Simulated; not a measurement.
CaH2SO sheet (P3m1):

```
CELL_PARAMETERS angstrom
4.10301 0.00000 0.00000
2.05151 3.55331 0.00000
0.00000 0.00000 30.11836
ATOMIC_POSITIONS crystal
Ca 0.66667 0.66667 0.32798
S 0.33333 0.33333 0.37613
O 0.00000 0.00000 0.29337
H 0.00000 0.00000 0.26113
H 0.33333 0.33333 0.33090
```

How large are the leading components of χ(2) far below the gap, by density functional theory with PBE, without spin-orbit coupling?

By program:

```csv
component,"unnamed code, PBE, with local fields (nm·pm/V)"
xxy,6.5
xxz,3.7
yyy,6.5
yyz,3.7
zzz,0.7
```

Sizes are given without sign. The space group P3m1 has no centre of inversion. A semilocal gap that is too small makes χ(2) too large.

Note: cells built here by substitution need not match a known phase.

Measured cost of the runs behind these results (PBE, CaH2SO, 5 atoms, cutoff 420 eV), all on 4 threads of Arm Neoverse V1, shared host:

| run | k-mesh | wall time |
| --- | --- | --- |
| cell relaxation | 7×7×1 | 22 s |
| SCF and bands | 8×8×1 | 11 s |
| dielectric response | 8×8×1 | 3.6 min |

[Logs are printed without paths, hosts, clocks, repeated set-up lines and the standing remarks that a program may print on its own settings, such as how far it seeks lower states.]
